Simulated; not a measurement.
# From J_ij to an ordering temperature, by hand: Rb2MnF5

Task: from a short table of exchange couplings for Rb2MnF5, derive the molecular field and what follows from it.

Method: LDA; plane-wave spin-polarised DFT, collinear, default PAW files, exchange couplings from one run's states.

In doubt: couplings from runs with rigid moments are approximate, which bears on exchange couplings and what follows from them.

## 1. Set-up

It takes space group P4/mmm (No. 123, tetragonal). The conventional cell has a = 5.985 Å, b = 5.985 Å, c = 4.164 Å, α = 90.00°, β = 90.00°, γ = 90.00°. Nearest to Rb lie 10 F at 2.98 to 2.99 Å. Mn has 6 F at 1.87 to 2.08 Å nearest. Nearest to F lie 2 Mn at 2.08 Å and 4 Rb at 2.99 Å. Nearest to F lie 1 Mn at 1.87 Å and 4 Rb at 2.98 Å. Farther neighbours and most contacts between anions are not listed.

## 2. What the run gave

input.yaml

```yaml
crystal:
  lattice:
    - [11.97092872, 0.0, 0.0]
    - [5.98546436, 5.98546436, 0.0]
    - [5.98546436, 0.0, 4.16371982]
  atoms:
    - { symbol: Rb, position: [0.5, 0.5, 0.5] }
    - { symbol: Rb, position: [0.0, 0.5, 0.5] }
    - { symbol: Rb, position: [0.0, 0.0, 0.5] }
    - { symbol: Rb, position: [0.5, 0.0, 0.5] }
    - { symbol: Mn, position: [0.0, 0.0, 0.0], spin: 3.1 }
    - { symbol: Mn, position: [0.5, 0.0, 0.0], spin: -3.1 }
    - { symbol: F, position: [0.75, 0.0, 0.5] }
    - { symbol: F, position: [0.25, 0.0, 0.5] }
    - { symbol: F, position: [0.0, 0.77948169, 0.0] }
    - { symbol: F, position: [0.5, 0.77948169, 0.0] }
    - { symbol: F, position: [0.72051831, 0.77948169, 0.0] }
    - { symbol: F, position: [0.22051831, 0.77948169, 0.0] }
    - { symbol: F, position: [0.0, 0.22051831, 0.0] }
    - { symbol: F, position: [0.5, 0.22051831, 0.0] }
    - { symbol: F, position: [0.27948169, 0.22051831, 0.0] }
    - { symbol: F, position: [0.77948169, 0.22051831, 0.0] }
magnetization:
  spin_polarized: true
kpoints:
  mp_grid: { grid: [5, 5, 10] }
  band_path:
    path:
      - [0.0, 0.0, 0.0]
      - [0.0, 0.5, 0.0]
      - [1.0, 1.0, 0.5]
      - [0.0, 0.0, 0.0]
      - [0.0, 0.0, 0.4919565044]
      - [1.0, 1.0, 0.5080434956]
      - [1.0, 1.0, 0.5]
    npoints: 11
hamiltonian:
  xc: lda
scf:
  occupations: { method: fermi_dirac, width: 0.02 }
  lower_state_search: "off"
output:
  write_bands: true
  eigenstates:
    nscf_kmesh: { grid: [6, 6, 12] }
    top_band: c136
    exchange_couplings: { magnetic: [{ species: Mn }], moments: rigid }
checkpoint:
  read: ground.run
```

The run is started by

```sh
> dft run input.yaml --threads 4 --pin off --max-ram 8192MiB --backend cpu --events-out ev --progress --plain --runs-dir out
```

Numbers of over 12 decimals in the logs are rounded to 6 here.

The log of the run:

```text
[...]
k-point 0 ↑: bands = [... 64 lower, 2.4902, 2.5572, 2.5572, 3.7515, 4.9593, 5.5537, 5.7066, 5.7066, ... 16 higher]
  k-point 1 ↑: bands = [... 64 lower, 2.4974, 2.5602, 2.5602, 3.8656, 4.9604, 5.5566, 5.7039, 5.7039, ... 16 higher]
  k-point 2 ↑: bands = [... 64 lower, 2.5163, 2.5689, 2.5689, 4.0515, 4.9631, 5.5640, 5.7013, 5.7013, ... 16 higher]
  k-point 35 ↓: bands = [... 64 lower, 2.5424, 2.5838, 2.5848, 3.7691, 4.9909, 5.5704, 5.7162, 5.7197, ... 16 higher]
[key lines of the parts left out:]
SCF converged after 3 iterations
Magnetization: -0.0000 μB (68.0000 up, 68.0000 down)
Free energy (F): -28317.599985 eV
Fermi energy:    4.514483 eV
```

Run time: 4.4 min. Hardware: 4 threads of Intel Xeon Platinum 8488C (Sapphire Rapids), shared host; peak memory 4.6 GiB; 17 min of CPU time.

This run about the antiferromagnetic state, at rigid moments, gave the couplings below. The convention is E = −Σ J_ij e_i·e_j over ordered pairs of unit vectors, so every pair counts twice and J > 0 favours parallel moments. The Mn atoms that carry the moments see the same couplings, so one of them stands for all; s is +1 for neighbours whose moment is parallel in this state and −1 for opposed ones.

```csv
distance (Å),neighbours z,s,J (meV)
4.16,2,-1,-20.3
5.99,4,-1,-0.0531
7.29,8,+1,0.00062
8.33,2,+1,1.02
```

Shells beyond 8.33 Å are left out: from this cut on the running sum stays, over the next shells, within 2.5 % of the sum out to 11.9 Å, so closeness to the program's value is partly built in; the exercise shows the formula.

## 3. Mean-field temperature

Replace the neighbours of one spin by their thermal mean, ⟨e_j⟩ = s_j m ẑ. Since each pair enters the energy twice, the spin feels E = −h e_z with h = 2 J₀ m and J₀ = Σ z s J. A classical unit vector in this field has m = L(h/k_BT), and the Langevin function starts as L(x) ≈ x/3. A solution with m ≠ 0 first appears where 2 J₀/(3 k_BT) = 1.

| distance (Å) | z × s × J | term (meV) | running J₀ (meV) | 2 J₀/3k_B (K) |
| --- | --- | --- | --- | --- |
| 4.16 | 2 × (-1) × (-20.3) | 40.6 | 40.6 | 314 |
| 5.99 | 4 × (-1) × (-0.0531) | 0.212 | 40.8 | 316 |
| 7.29 | 8 × (+1) × (0.00062) | 0.00496 | 40.8 | 316 |
| 8.33 | 2 × (+1) × (1.02) | 2.04 | 42.9 | 332 |

With k_B = 0.08617 meV/K: T = 2 × 42.86 / (3 × 0.08617) = 332 K. The program, summing all shells, gives 333 K.

## 4. A check against total energies

The energy of a collinear order is −Σ z s J a spin, with the signs s of that order. Summed by program over every pair out to 11.9 Å, against the free energies of self-consistent runs at a smearing of 0.02 eV (meV a magnetic atom, above «antiferro q=(1/2,1/2,1/2) +−»; q in fractions of the reciprocal vectors of the smallest cell):

| typed order | from the couplings | self-consistent | largest moment (μB) |
| --- | --- | --- | --- |
| antiferro q=(0,1/2,1/2) +− | 0.228 | 0.208 | 3.10 |
| antiferro q=(0,0,1/2) +− | 0.441 | 0.417 | 3.10 |
| ferro + | 81.7 | 92.4 | 3.15 |
| antiferro q=(0,1/2,0) +− | 81.5 | 93.7 | 3.15 |

## 5. Summary of results

* J₀ from the table: 42.9 meV
* mean-field temperature by hand: 332 K
* mean-field temperature of the program: 333 K

In words: The table gives J₀ = 42.9 meV and a mean-field temperature of 332 K, 0.35 % from the program's value. Summed by distance, the neighbours at 4.16 Å support the order most, with 40.6 meV. The couplings miss the energies of the other orders by up to 13 %; leaving out the last 1 Å of pairs moves the sums by under 0.01 meV. Mean field leaves out fluctuations and overshoots; the program gave no Tyablikov temperature for this state.

What this leaves open: In sibling runs with other settings (doping; 5 of 5 at rigid moments) this order is in none of them the lowest by its couplings. This exercise is set only for crystals whose listed pairs give the program's mean-field value within 4 %, so that agreement is no test of the method. Temperatures are for classical spins of fixed length. Couplings at rigid moments can miss size and sign. The cell is a computed entry of a database, at its computed volume; whether it is the phase that this substance takes at low temperature was not checked, so the results belong to this structure alone. Left out of this account: 3 Monte Carlo runs that failed a check (kept pairs that miss the full mean field or do not join the spins in all directions, a cold end out of equilibrium, or a doubtful anisotropy). The program's own search for lower states was off in the run that this rests on.

[Logs and program files are shortened in this print: banners, set-up blocks, solver, clock and traceback lines can be left out without a mark of their own.]

[Logs are printed without paths, hosts, clocks, repeated set-up lines and the standing remarks that a program may print on its own settings, such as how far it seeks lower states.]

[Hosts, paths, dates, database ids (printed as entryN), source tags and the programs' standing remarks are cut or masked in the printed files.]

[Where a cell is said to come from a database of computed structures, the database is the Materials Project.]
